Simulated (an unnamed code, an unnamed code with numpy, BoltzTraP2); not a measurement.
# CaC2: band edges, effective masses and transport, part 2 of 2

Wanted: the gap, valleys, effective masses and constant-relaxation-time transport of CaC2.

unnamed code; DFT PBEsol, scalar-relativistic, plane waves, PAW.

So far, gap on the ground-state mesh (eV): step 2 (a first look on a coarse mesh) 1.22; step 3 (relaxing cell and atoms, k-mesh 10×10×10, smearing width 0.02 eV) 1.05; step 8 (k-mesh 10×10×10, smearing width 0.01 eV, other band count) 1.05.

### 9. Boltzmann transport at constant relaxation time

The bands are interpolated by star functions and summed on a fine mesh. With rigid bands and one relaxation time τ, the Seebeck coefficient is free of τ and the conductivities scale with it.

This step: DFT PBEsol, scalar-relativistic, plane waves, PAW (unnamed code with numpy post-processing).

This step gave:

```
hole density-of-states mass at 300 K     : 3.87 m_e, all valleys
electron density-of-states mass at 300 K : 0.85 m_e, all valleys; rough where light
gap used                                 : 1.054 eV
```

Rigid bands, constant relaxation time; rows that the mesh does not resolve are left out; y agrees with x. Transport, by row, the first 40 of 48 rows:

| T (K) | doping (cm^-3, + holes) | mu - E_VBM (eV) | S x (uV/K) | S z (uV/K) | sigma/tau x (1/(Ω m s)) | sigma/tau z (1/(Ω m s)) | kappa_e/tau x (W/(m K s)) | kappa_e/tau z (W/(m K s)) | S² sigma/tau x (W/(m K² s)) | S² sigma/tau z (W/(m K² s)) | R_H, B along z (cm³/C) | Lorenz number (1e-8 V²/K²) | conductivity mass (m_e) | minority/majority carriers | mean S with tau ~ 1/DOS (uV/K) |
| --- | --- | --- | --- | --- | --- | --- | --- | --- | --- | --- | --- | --- | --- | --- | --- |
| 300 | -1.00e21 | 1.466 | -26.3 | -25.5 | 4.75e19 | 7.93e19 | 3.43e14 | 5.72e14 | 3.27e10 | 5.17e10 | -0.00391 | 2.41 | 0.485 | 4.50e-26 | -15 |
| 300 | -3.00e20 | 1.242 | -56.2 | -55.5 | 1.50e19 | 2.53e19 | 1.04e14 | 1.76e14 | 4.76e10 | 7.78e10 | -0.0129 | 2.31 | 0.458 | 8.80e-22 | -36.1 |
| 300 | -1.00e20 | 1.14 | -107.5 | -103.5 | 5.09e18 | 8.87e18 | 3.27e13 | 5.69e13 | 5.89e10 | 9.49e10 | -0.0386 | 2.14 | 0.444 | 1.40e-19 | -74.5 |
| 300 | -3.00e19 | 1.079 | -188.5 | -182.9 | 1.53e18 | 2.77e18 | 9.10e12 | 1.61e13 | 5.45e10 | 9.25e10 | -0.13 | 1.96 | 0.435 | 4.80e-18 | -146.4 |
| 300 | -1.00e19 | 1.041 | -275.9 | -269.7 | 5.11e17 | 9.36e17 | 2.92e12 | 5.21e12 | 3.89e10 | 6.80e10 | -0.39 | 1.88 | 0.432 | 6.20e-17 | -230.2 |
| 300 | -3.00e18 | 1.006 | -377 | -370.6 | 1.53e17 | 2.82e17 | 8.61e11 | 1.54e12 | 2.18e10 | 3.88e10 | -1.3 | 1.85 | 0.431 | 7.90e-16 | -329.9 |
| 300 | -1.00e18 | 0.9771 | -470.9 | -464.4 | 5.10e16 | 9.42e16 | 2.86e11 | 5.11e11 | 1.13e10 | 2.03e10 | -3.9 | 1.84 | 0.431 | 7.40e-15 | -423.4 |
| 300 | -1.00e17 | 0.9171 | -669 | -662.5 | 5.10e15 | 9.43e15 | 2.85e10 | 5.10e10 | 2.28e9 | 4.14e9 | -39 | 1.83 | 0.43 | 7.50e-13 | -621.2 |
| 300 | 1.00e17 | 0.1953 | 845.3 | 868.8 | 1.23e15 | 7.63e14 | 5.93e9 | 4.60e9 | 8.78e8 | 5.76e8 | 62.4 | 1.7 | 2.62 | 7.50e-13 | 826.7 |
| 300 | 1.00e18 | 0.1357 | 646.9 | 670.4 | 1.23e16 | 7.63e15 | 5.93e10 | 4.60e10 | 5.14e9 | 3.43e9 | 6.24 | 1.7 | 2.62 | 7.50e-15 | 628.3 |
| 300 | 3.00e18 | 0.1072 | 552.3 | 575.9 | 3.69e16 | 2.29e16 | 1.78e11 | 1.38e11 | 1.12e10 | 7.59e9 | 2.08 | 1.71 | 2.62 | 8.30e-16 | 533.7 |
| 300 | 1.00e19 | 0.0757 | 448.7 | 472.4 | 1.23e17 | 7.64e16 | 5.95e11 | 4.61e11 | 2.47e10 | 1.71e10 | 0.624 | 1.71 | 2.62 | 7.30e-17 | 430.4 |
| 300 | 3.00e19 | 0.0462 | 354.4 | 378.6 | 3.68e17 | 2.30e17 | 1.80e12 | 1.39e12 | 4.63e10 | 3.30e10 | 0.208 | 1.72 | 2.62 | 7.80e-18 | 336.8 |
| 300 | 1.00e20 | 0.0112 | 252.3 | 277.5 | 1.22e18 | 7.79e17 | 6.14e12 | 4.76e12 | 7.78e10 | 6.00e10 | 0.0623 | 1.76 | 2.62 | 6.10e-19 | 236.5 |
| 300 | 3.00e20 | -0.0286 | 162.5 | 188.9 | 3.64e18 | 2.46e18 | 1.96e13 | 1.54e13 | 9.60e10 | 8.80e10 | 0.0208 | 1.87 | 2.6 | 4.30e-20 | 150 |
| 300 | 1.00e21 | -0.1019 | 78.8 | 101.5 | 1.17e19 | 9.84e18 | 7.37e13 | 6.51e13 | 7.28e10 | 1.01e11 | 0.0062 | 2.13 | 2.54 | 7.60e-22 | 69.4 |
| 600 | -1.00e21 | 1.461 | -51.8 | -50.9 | 4.73e19 | 7.88e19 | 6.60e14 | 1.10e15 | 1.27e11 | 2.04e11 | -0.00391 | 2.33 | 0.488 | 2.50e-13 | -30.8 |
| 600 | -3.00e20 | 1.231 | -105 | -103.8 | 1.49e19 | 2.51e19 | 1.90e14 | 3.22e14 | 1.64e11 | 2.71e11 | -0.0129 | 2.13 | 0.462 | 7.20e-11 | -72.5 |
| 600 | -1.00e20 | 1.116 | -177.7 | -174.3 | 5.04e18 | 8.65e18 | 5.98e13 | 1.03e14 | 1.59e11 | 2.63e11 | -0.0386 | 1.98 | 0.451 | 2.00e-9 | -135.8 |
| 600 | -3.00e19 | 1.032 | -272.2 | -267.5 | 1.52e18 | 2.65e18 | 1.73e13 | 3.00e13 | 1.13e11 | 1.89e11 | -0.129 | 1.89 | 0.446 | 3.40e-8 | -225.3 |
| 600 | -1.00e19 | 0.9682 | -364.1 | -359 | 5.07e17 | 8.88e17 | 5.69e12 | 9.91e12 | 6.72e10 | 1.15e11 | -0.387 | 1.86 | 0.444 | 3.40e-7 | -315.5 |
| 600 | -3.00e18 | 0.9037 | -466.9 | -461.6 | 1.52e17 | 2.67e17 | 1.70e12 | 2.96e12 | 3.32e10 | 5.69e10 | -1.29 | 1.85 | 0.444 | 4.00e-6 | -417.6 |
| 600 | -1.00e18 | 0.8462 | -561.2 | -555.9 | 5.07e16 | 8.91e16 | 5.67e11 | 9.86e11 | 1.60e10 | 2.76e10 | -3.88 | 1.85 | 0.444 | 3.60e-5 | -511.8 |
| 600 | -1.00e17 | 0.7271 | -757.4 | -753.1 | 5.09e15 | 8.95e15 | 6.87e10 | 1.09e11 | 2.92e9 | 5.08e9 | -38.5 | 2.14 | 0.443 | 0.0036 | -709.6 |
| 600 | 1.00e17 | 0.4365 | 884 | 879.2 | 1.20e15 | 9.67e14 | 6.24e10 | 1.02e11 | 9.39e8 | 7.48e8 | 57.5 | 11.2 | 2.52 | 0.0036 | 622 |
| 600 | 1.00e18 | 0.3176 | 718.8 | 753.9 | 1.18e16 | 9.32e15 | 1.17e11 | 1.23e11 | 6.09e9 | 5.30e9 | 6.21 | 1.81 | 2.57 | 3.70e-5 | 699 |
| 600 | 3.00e18 | 0.2607 | 624.4 | 659.9 | 3.54e16 | 2.80e16 | 3.38e11 | 3.44e11 | 1.38e10 | 1.22e10 | 2.07 | 1.72 | 2.57 | 4.00e-6 | 607.2 |
| 600 | 1.00e19 | 0.1981 | 520.7 | 556.3 | 1.18e17 | 9.33e16 | 1.12e12 | 1.14e12 | 3.20e10 | 2.89e10 | 0.621 | 1.71 | 2.57 | 3.60e-7 | 503.9 |
| 600 | 3.00e19 | 0.1404 | 426.3 | 461.8 | 3.53e17 | 2.81e17 | 3.38e12 | 3.43e12 | 6.42e10 | 5.99e10 | 0.207 | 1.72 | 2.57 | 4.00e-8 | 409.5 |
| 600 | 1.00e20 | 0.075 | 323.2 | 358.6 | 1.18e18 | 9.46e17 | 1.14e13 | 1.16e13 | 1.23e11 | 1.22e11 | 0.0621 | 1.74 | 2.57 | 3.30e-9 | 306.6 |
| 600 | 3.00e20 | 0.0089 | 230.5 | 265.5 | 3.50e18 | 2.93e18 | 3.50e13 | 3.64e13 | 1.86e11 | 2.06e11 | 0.0207 | 1.79 | 2.56 | 3.10e-10 | 214.5 |
| 600 | 1.00e21 | -0.0868 | 135 | 167.6 | 1.13e19 | 1.08e19 | 1.25e14 | 1.41e14 | 2.06e11 | 3.03e11 | 0.00617 | 1.95 | 2.53 | 1.50e-11 | 119.2 |
| 900 | -1.00e21 | 1.452 | -76.1 | -74.9 | 4.70e19 | 7.82e19 | 9.44e14 | 1.56e15 | 2.72e11 | 4.39e11 | -0.00391 | 2.23 | 0.491 | 5.90e-9 | -47.3 |
| 900 | -3.00e20 | 1.211 | -143.9 | -142.4 | 1.47e19 | 2.48e19 | 2.69e14 | 4.52e14 | 3.05e11 | 5.02e11 | -0.0129 | 2.03 | 0.468 | 4.40e-7 | -104.7 |
| 900 | -1.00e20 | 1.077 | -225.1 | -222.3 | 4.98e18 | 8.46e18 | 8.59e13 | 1.46e14 | 2.52e11 | 4.18e11 | -0.0387 | 1.92 | 0.459 | 7.40e-6 | -179.6 |
| 900 | -3.00e19 | 0.9657 | -323.6 | -320.1 | 1.50e18 | 2.57e18 | 2.53e13 | 4.33e13 | 1.57e11 | 2.63e11 | -0.129 | 1.87 | 0.455 | 1.00e-4 | -275.1 |
| 900 | -1.00e19 | 0.8753 | -416.3 | -412.7 | 5.01e17 | 8.61e17 | 8.61e12 | 1.46e13 | 8.68e10 | 1.47e11 | -0.387 | 1.9 | 0.454 | 9.90e-4 | -367.2 |
| 900 | -3.00e18 | 0.7809 | -515.1 | -513 | 1.52e17 | 2.62e17 | 3.37e12 | 5.19e12 | 4.04e10 | 6.88e10 | -1.27 | 2.34 | 0.453 | 0.011 | -468.7 |
| 900 | -1.00e18 | 0.7013 | -577.1 | -585.9 | 5.58e16 | 9.52e16 | 3.22e12 | 3.91e12 | 1.86e10 | 3.27e10 | -3.39 | 5.56 | - | 0.086 | -553.4 |
| 900 | -1.00e17 | 0.618 | -477.4 | -560.8 | 2.18e16 | 3.52e16 | 6.24e12 | 6.89e12 | 4.97e9 | 1.11e10 | -7.19 | 27.3 | - | 0.73 | -620.6 |

Mean of the diagonal. The Seebeck coefficient by p-type doping:

| p-type doping (cm^-3) | 300 K (μV/K) | 600 K (μV/K) | 900 K (μV/K) |
| --- | --- | --- | --- |
| 1.0e17 | 853 | 882 | -402 |
| 1.0e18 | 655 | 730 | 258 |
| 3.0e18 | 560 | 636 | 588 |
| 1.0e19 | 457 | 533 | 570 |
| 3.0e19 | 362 | 438 | 484 |
| 1.0e20 | 261 | 335 | 381 |
| 3.0e20 | 171 | 242 | 288 |
| 1.0e21 | 86.3 | 146 | 189 |

The density of states has structure finer than the step of the table below, so its rows give means over 0.1 eV, whole bins alone (the curve runs from -1.5 to 2.54 eV). Peaks (eV: height): -1.24: 2.25, -0.54: 2.52.

Density of states against energy, zero at the valence-band maximum; means over each step:

```csv
energy (eV),density of states (states/eV/cell)
-1.4,0.964
-1.3,1.10
-1.2,1.93
-1.1,1.93
-1.0,1.84
-0.9,2.00
-0.8,2.31
-0.7,2.39
-0.6,2.48
-0.5,2.00
-0.4,1.13
-0.3,0.835
-0.2,0.685
-0.1,0.540
0.0,0.184
0.1,0
0.2,0
0.3,0
0.4,0
0.5,0
0.6,0
0.7,0
0.8,0
0.9,0
1.0,1.0e-3
1.1,0.0480
1.2,0.0958
1.3,0.128
1.4,0.158
1.5,0.186
1.6,0.210
1.7,0.237
1.8,0.262
1.9,0.286
2.0,0.312
2.1,0.338
2.2,0.366
2.3,0.394
2.4,0.423
```

The hot, lightly doped rows show conduction by both carriers. Its onset is set by the gap, which a semilocal level does not get right.

Settings: bands on 16×16×16 points, 2114 star functions (5 a point), sums on 96×96×112; no shift of the gap.

The thermal density-of-states mass of electrons, 0.85 mₑ, agrees with 0.83 mₑ from the curvature and the valley count.

### 10. The same bands in BoltzTraP2

BoltzTraP2 reads the same dense bands, as an independent check.

This step: DFT PBEsol, scalar-relativistic, plane waves, PAW; rigid bands, constant relaxation time (BoltzTraP2 26.3.1).

On the command line:

```bash
$ btp2 -vv -n 2 interpolate -m 5 -e -0.1 -E 0.1 boltztrap.boltztrap
$ btp2 -vv -n 2 integrate interpolation.bt2 300:1000:300
```

Elapsed: 4.2 s, on 2 threads of Arm Neoverse V2, shared host; peak memory 0.37 GiB.

Resolved: 1.6 or more steps of the interpolation mesh to the thermal or Fermi wavevector, and some 400 points in the thermal shell; interpolated between the rows of .condtens and .halltens to the stated doping; y agrees with x. Transport, by row:

```
T (K)  doping (cm^-3, + holes)  mu - E_VBM (eV)  S x (uV/K)  S z (uV/K)  sigma/tau x (1/(Ω m s))  sigma/tau z (1/(Ω m s))  kappa_e/tau x (W/(m K s))  kappa_e/tau z (W/(m K s))  R_H xyz, B along z (cm³/C)  resolved by the mesh
  300                 -1.00e21            1.466       -26.1       -26.1                  4.87e19                  8.19e19                    3.33e14                    5.47e14                    -0.00375                    no
  300                 -3.00e20            1.242       -54.1       -53.5                  1.50e19                  2.52e19                    1.06e14                    1.80e14                     -0.0129                    no
  300                 -1.00e20            1.141      -107.8        -103                  5.09e18                  8.97e18                    3.31e13                    5.70e13                     -0.0388                    no
  300                 -3.00e19            1.079      -190.2      -185.8                  1.52e18                  2.73e18                    9.09e12                    1.63e13                      -0.131                    no
  300                 -1.00e19            1.041      -276.6      -268.1                  5.03e17                  9.28e17                    2.94e12                    5.49e12                      -0.397                    no
  300                 -1.00e18           0.9773        -471      -460.3                  5.03e16                  9.46e16                    2.88e11                    5.45e11                       -3.97                    no
  300                  1.00e18           0.1362       645.7       668.2                  1.22e16                  7.58e15                    6.00e10                    4.70e10                        6.26                   yes
  300                  1.00e19           0.0761       447.6       470.5                  1.22e17                  7.59e16                    6.04e11                    4.73e11                       0.626                   yes
  300                  3.00e19           0.0466       353.5       377.2                  3.67e17                  2.28e17                    1.82e12                    1.42e12                       0.209                   yes
  300                  1.00e20           0.0115       251.8       277.2                  1.22e18                  7.71e17                    6.20e12                    4.81e12                      0.0626                   yes
  300                  3.00e20          -0.0284       162.7       189.7                  3.63e18                  2.45e18                    1.96e13                    1.53e13                      0.0208                   yes
  300                  1.00e21          -0.1019        78.6       101.8                  1.18e19                  9.85e18                    7.36e13                    6.51e13                      0.0062                   yes
  600                 -1.00e21            1.461       -51.7       -50.4                  4.74e19                  7.90e19                    6.58e14                    1.09e15                    -0.00389                   yes
  600                 -3.00e20            1.231      -105.1      -104.1                  1.49e19                  2.52e19                    1.90e14                    3.23e14                     -0.0128                    no
  600                 -1.00e20            1.116      -178.5      -174.7                  5.05e18                  8.70e18                    5.97e13                    1.03e14                     -0.0386                    no
  600                 -3.00e19            1.032      -273.2      -268.2                  1.52e18                  2.65e18                    1.73e13                    3.01e13                      -0.129                   yes
  600                 -1.00e19           0.9687      -365.1      -359.5                  5.06e17                  8.90e17                    5.68e12                    9.96e12                      -0.389                   yes
  600                 -1.00e18           0.8466      -562.2      -556.2                  5.06e16                  8.93e16                    5.65e11                    9.92e11                        -3.9                   yes
  600                  1.00e18           0.3179       718.5       753.8                  1.18e16                  9.28e15                    1.16e11                    1.20e11                        6.22                   yes
  600                  1.00e19           0.1984       520.6       556.4                  1.18e17                  9.29e16                    1.12e12                    1.14e12                       0.622                   yes
  600                  3.00e19           0.1407       426.1         462                  3.53e17                  2.80e17                    3.38e12                    3.43e12                       0.207                   yes
  600                  1.00e20           0.0752         323       358.8                  1.17e18                  9.43e17                    1.14e13                    1.16e13                      0.0622                   yes
  600                  3.00e20            0.009       230.4       265.7                  3.50e18                  2.92e18                    3.51e13                    3.64e13                      0.0207                   yes
  600                  1.00e21          -0.0868         135       167.7                  1.13e19                  1.08e19                    1.25e14                    1.40e14                     0.00617                   yes
  900                 -1.00e21            1.452         -76       -74.7                  4.70e19                  7.82e19                    9.44e14                    1.57e15                    -0.00391                   yes
  900                 -3.00e20            1.211        -144      -142.4                  1.48e19                  2.49e19                    2.69e14                    4.52e14                     -0.0129                   yes
  900                 -1.00e20            1.077      -225.5      -222.6                  4.98e18                  8.50e18                    8.57e13                    1.46e14                     -0.0387                   yes
  900                 -3.00e19           0.9661      -324.1      -320.4                  1.50e18                  2.58e18                    2.52e13                    4.33e13                      -0.129                   yes
  900                 -1.00e19           0.8757      -416.9      -413.1                  5.01e17                  8.64e17                    8.58e12                    1.46e13                      -0.387                   yes
  900                 -1.00e18           0.7018      -577.4      -586.1                  5.59e16                  9.56e16                    3.22e12                    3.89e12                       -3.38                   yes
  900                  1.00e18           0.5109       317.6       137.3                  1.70e16                  1.98e16                    7.79e12                    1.15e13                      -0.243                   yes
  900                  1.00e19           0.3389       556.8       595.9                  1.13e17                  1.08e17                    2.72e12                    4.20e12                       0.604                   yes
  900                  3.00e19            0.253       468.8       513.4                  3.36e17                  3.21e17                    5.09e12                    7.07e12                       0.206                   yes
  900                  1.00e20           0.1568       366.2       411.3                  1.12e18                  1.08e18                    1.59e13                    2.17e13                      0.0618                   yes
  900                  3.00e20           0.0636         273       317.9                  3.32e18                  3.30e18                    4.81e13                    6.65e13                      0.0206                   yes
  900                  1.00e21          -0.0579       174.5       218.8                  1.08e19                  1.17e19                    1.66e14                    2.43e14                     0.00613                   yes
```

Where its mesh resolves the carriers it lies within 2 µV/K of the own sums, in the mean over directions.

### 11. Results

| Item | Value |
| --- | --- |
| gap | 1.054 eV, indirect |
| valence-band maximum | Γ–M at 0.81 |
| conduction-band minimum | X |
| electron masses (mₑ) | 0.307, 0.331, 1.42 |
| electron valleys | 2 |
| hole masses (mₑ) | 2.29, 2.29, 2.81 |
| hole valleys | 2 |
| Seebeck coefficient at 300 K, n-type 1e19 cm⁻³ (x, y, z) | -276, -276, -270 µV/K |
| Seebeck coefficient at 300 K, p-type 1e19 cm⁻³ (x, y, z) | 449, 449, 472 µV/K |

In words: CaC2 has an indirect gap of 1.05 eV at this level, from Γ–M at 0.81 to X, with conductivity masses of 0.43 mₑ (from the curvature) for electrons and 2.4 mₑ for holes. The conduction valley is strongly anisotropic: its heaviest mass is 4.6 times its lightest. At 1e20 cm⁻³ and 300 K the power factor over τ is about equal for electrons and holes. At low doping and high temperature, carriers excited across this gap cut the Seebeck coefficient and raise the Lorenz number. BoltzTraP2 and the finer own interpolation differ by 0 µV/K in the median over 28 shared points, 2 at most. Between 1e17 and 1e18 cm⁻³ the Seebeck coefficient of holes falls by 198 µV/K, the (k/e) ln 10 = 198 µV/K a decade of a non-degenerate gas. Semilocal functionals usually give gaps that are too small, and light masses that are too light along with them.

[Launcher and loader lines and one remark on files are left out of these logs.]

[Logs are printed without paths, hosts, clocks, repeated set-up lines and the standing remarks that a program may print on its own settings, such as how far it seeks lower states.]

[Hosts, paths, dates, database ids (printed as entryN), source tags and the programs' standing remarks are cut or masked in the printed files.]
